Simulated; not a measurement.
## Mg2Ge (Fm-3m): given cell or relaxed cell?

Aim: gaps of Mg2Ge (Fm-3m) at the database cell and after a full relaxation.

Program: an electronic-structure code. Level of theory: PBE, HSE06 and G0W0, plane waves, PAW. Results are calculated unless marked as measured.

Most raw output is cut from this account.

The database entry behind the starting cell differs from later determinations by our own check (0.1 to 0.3 % short, probably kX units), so it need not match the best structure at ambient conditions.

### 1. Starting point

Symmetry: Fm-3m, No. 225, cubic system. The conventional cell has a = 6.378 Å, b = 6.378 Å, c = 6.378 Å, α = 90.00°, β = 90.00°, γ = 90.00°. Nearest to Mg lie 4 Ge at 2.76 Å. Nearest to Ge lie 8 Mg at 2.76 Å. Farther neighbours are not listed.

The cell and positions come from the Crystallography Open Database and are kept as given unless a step says otherwise.

### 2. PBE bands at the given cell

The cheap functional maps the bands first; the places of the edges decide which points the dearer methods must see.

This step: DFT, PBE, plane waves, PAW; PAW set soft_1.

File input.yaml:

```yaml
crystal:
  lattice:
    - [0.0, 3.189, 3.189]
    - [3.189, 0.0, 3.189]
    - [3.189, 3.189, 0.0]
  atoms:
    - { symbol: Mg, position: [0.25, 0.25, 0.25] }
    - { symbol: Mg, position: [0.75, 0.75, 0.75] }
    - { symbol: Ge, position: [0.0, 0.0, 0.0] }
kpoints:
  mp_grid: { grid: [6, 6, 6] }
  band_path:
    path:
      - [[0.0, 0.0, 0.0], [0.5, 0.0, 0.5], [0.625, 0.25, 0.625]]
      - [[0.375, 0.375, 0.75], [0.0, 0.0, 0.0], [0.5, 0.5, 0.5], [0.5, 0.25, 0.75], [0.5, 0.0, 0.5]]
    npoints: 10
hamiltonian:
  xc: pbe
  pseudopotentials: { kind: paw, paw: { folder: soft_1 } }
scf:
  occupations: { method: fermi_dirac, width: 0.02 }
  n_extra_bands: 5
output:
  eigenvalues: true
```

Command:

```sh
$ dft run input.yaml --threads 24 --pin off --max-ram 82944MiB --backend cuda --events-out ev --progress --plain --runs-dir out --devices 1 --max-vram 78GiB
```

Wall time 1.1 s (1 × NVIDIA GB200 (shared by 2 runs) with 24 threads of Arm Neoverse V2, shared host); peak memory 1.1 GiB.

This step gave:

```yaml
filled_bands: 17
gap: 0.1388 eV
valence_top_at: Γ
conduction_bottom_at: X
least_direct_gap: 1.057 eV
```

The gap is indirect, with the least direct gap 0.92 eV higher.

### 3. The relaxed cell

Cell and ions were relaxed with PBE; that run is not shown. It left this cell:

It takes space group Fm-3m (No. 225, cubic). Conventional cell: a = 6.419 Å, b = 6.419 Å, c = 6.419 Å, α = 90.00°, β = 90.00°, γ = 90.00°. Mg has 4 Ge at 2.78 Å nearest. Nearest to Ge lie 8 Mg at 2.78 Å. Farther neighbours are not listed.

### 4. PBE at the relaxed cell

The cell differs from the one that the last finished run ended in (a 4.510 → 4.539 Å, b 4.510 → 4.539 Å, c 4.510 → 4.539 Å).

Changes to input.yaml since step 2:

```diff
@@ -2,5 +2,5 @@
   lattice:
-    - [0.0, 3.189, 3.189]
-    - [3.189, 0.0, 3.189]
-    - [3.189, 3.189, 0.0]
+    - [0.0, 3.2094039368, 3.2094039368]
+    - [3.2094039368, 0.0, 3.2094039368]
+    - [3.2094039368, 3.2094039368, 0.0]
   atoms:
```

It took 1.2 s on 1 × NVIDIA GB200 (shared by 2 runs) with 24 threads; peak memory 1.1 GiB.

This step gave:

```yaml
gap: 0.1555 eV
valence_top_at: Γ
conduction_bottom_at: X
least_direct_gap: 0.9501 eV
```

The gap is indirect, with the least direct gap 0.79 eV higher.

### 5. HSE06 at the relaxed cell

HSE06 mixes in a quarter of exact exchange at short range. Exchange couples all pairs of k points, which makes a full band path dear, so levels are read on the mesh and at chosen points.

This step: DFT, HSE06, plane waves, PAW; PAW set soft_1.

input.yaml, the sections that differ from step 4:

```yaml
kpoints:
  mp_grid: { grid: [4, 4, 4] }
  band_path:
    path:
      - [0.0, 0.0, 0.0]
      - [0.5, 0.0, 0.5]
      - [0.625, 0.25, 0.625]
      - [0.375, 0.375, 0.75]
      - [0.5, 0.5, 0.5]
      - [0.5, 0.25, 0.75]
    npoints: 1
hamiltonian:
  xc: hse06
  pseudopotentials: { kind: paw, paw: { folder: soft_1 } }
scf:
  occupations: { method: fixed }
  n_extra_bands: 5
# crystal, output: as in step 4
```

Run time: 3 s. Hardware: 1 × NVIDIA GB200 (shared by 2 runs) with 24 threads; peak memory 1.2 GiB.

This step gave:

```
gap                  : 0.5341 eV
valence top at       : Γ
conduction bottom at : X
least direct gap     : 1.637 eV
```

The gap stands +0.38 eV against PBE.

### 6. G0W0 at the relaxed cell

Now the one-shot GW correction: screening in the RPA, then the self-energy of the levels asked for. This step takes PAW set soft_1 files.

This step: G0W0 on PBE, plane waves, PAW; PAW set soft_1.

File input.yaml:

```yaml
crystal:
  lattice:
    - [0.0, 3.2094039368, 3.2094039368]
    - [3.2094039368, 0.0, 3.2094039368]
    - [3.2094039368, 3.2094039368, 0.0]
  atoms:
    - { symbol: Mg, position: [0.25, 0.25, 0.25] }
    - { symbol: Mg, position: [0.75, 0.75, 0.75] }
    - { symbol: Ge, position: [0.0, 0.0, 0.0] }
kpoints:
  mp_grid: { grid: [4, 4, 4] }
hamiltonian:
  xc: pbe
  pseudopotentials: { kind: paw, paw: { folder: soft_1 } }
scf:
  occupations: { method: fixed }
gw:
  n_empty_bands: 197
  ecut_chi: 120
  qp_bands: [v2, c2]
  qp_kpoints: band_edges
  screening: { model: contour_deformation }
```

Elapsed: 2.5 s, on 1 × NVIDIA GB200 (shared by 2 runs) with 24 threads; peak memory 1.4 GiB.

This step gave:

* bands summed: 214
* RPA ε∞ on this mesh (eigenvalues): 41.93, 41.93, 41.93
* plane waves in the screening matrix: 181
* G0W0 gap on the mesh: 0.4614 eV
* k of the valence top: 0, 0, 0
* k of the conduction bottom: 0, -0.5, -0.5
* starting gap on the mesh: 0.1224 eV
* least direct G0W0 gap on the computed points: 1.542 eV

The gap on the mesh goes from 0.12 eV to 0.46 eV, a correction of +0.34 eV. Between the two edge states, bare exchange in place of the xc potential would open the gap by 4.59 eV, and correlation takes back 4.25 eV. The start differs from the 0.16 eV found before because the density comes from another mesh.

### 7. G0W0 at the given cell

input.yaml, the sections that differ from step 6:

```yaml
crystal:
  lattice:
    - [0.0, 3.189, 3.189]
    - [3.189, 0.0, 3.189]
    - [3.189, 3.189, 0.0]
  atoms:
    - { symbol: Mg, position: [0.25, 0.25, 0.25] }
    - { symbol: Mg, position: [0.75, 0.75, 0.75] }
    - { symbol: Ge, position: [0.0, 0.0, 0.0] }
gw:
  n_empty_bands: 193
  ecut_chi: 120
  qp_bands: [v2, c2]
  qp_kpoints: band_edges
  screening: { model: contour_deformation }
# kpoints, hamiltonian, scf: as in step 6
```

The job ended after 2.3 s (1 × NVIDIA GB200 (shared by 2 runs) with 24 threads; peak memory 1.3 GiB).

This step gave:

- bands summed: 210
- RPA ε∞ on this mesh (eigenvalues): 37.80, 37.80, 37.80
- plane waves in the screening matrix: 181
- G0W0 gap on the mesh: 0.4563 eV
- k of the valence top: 0, 0, 0
- k of the conduction bottom: 0, -0.5, -0.5
- starting gap on the mesh: 0.1062 eV
- least direct G0W0 gap on the computed points: 1.665 eV

The gap on the mesh goes from 0.11 eV to 0.46 eV, a correction of +0.35 eV. Between the two edge states, bare exchange in place of the xc potential would open the gap by 4.61 eV, and correlation takes back 4.26 eV. The start differs from the 0.14 eV found before because the density comes from another mesh.

### 8. Together

G0W0 rows are gaps on the mesh, lowered by the amount that the mesh misses the start's edges, a rough step that assumes the same correction there.

```csv
level,given cell (eV),relaxed cell (eV),change (eV)
PBE,0.14,0.16,+0.02
HSE06,-,0.53,-
G0W0@PBE,0.46,0.46,+0.01
```

### 9. Summary of results

| Quantity | Value |
| --- | --- |
| volume change | +1.9 % |
| PBE, given cell | 0.14 eV |
| PBE, relaxed cell | 0.16 eV |
| HSE06, relaxed cell | 0.53 eV |
| G0W0@PBE, relaxed cell | 0.46 eV |
| G0W0@PBE, given cell | 0.46 eV |
| known limits | not at the basis limit; mesh may overstate the screening; no spin-orbit coupling; coarse k mesh |

What this shows: Relaxation changes the volume by +1.9 % and the gap by +0.02 eV (PBE) and +0.01 eV (G0W0@PBE). Bands and cutoff are finite, so the gap is not at the basis limit. The miss can reach some tenths of an eV and take either sign; the mesh is an error of its own. The 4×4×4 mesh is coarse for this cell (its supercell is 18 Å along the shortest edge). The RPA ε∞ on it, from the PBE start, is 37.80; such meshes misread the long-range screening, most where the gap is narrow. The RPA ε∞ on this mesh reaches over 25; with a narrow direct gap a coarse mesh can overstate it, and the correction is then too small. The many-body steps are scalar-relativistic: spin-orbit coupling is not in them.

[Paths, hosts, dates, memory and timing lines, banners, echoed tables and standing remarks are left out of the program output.]

[Logs are printed without paths, hosts, clocks, repeated set-up lines and the standing remarks that a program may print on its own settings, such as how far it seeks lower states.]

[Runs of the session that timed out or met a known fault of the program may be left out.]

[Cells called generated may have been cut or substituted from an entry of the Crystallography Open Database or the Materials Project.]

[Hosts, paths, dates, database ids (printed as entryN), source tags and the programs' standing remarks are cut or masked in the printed files.]
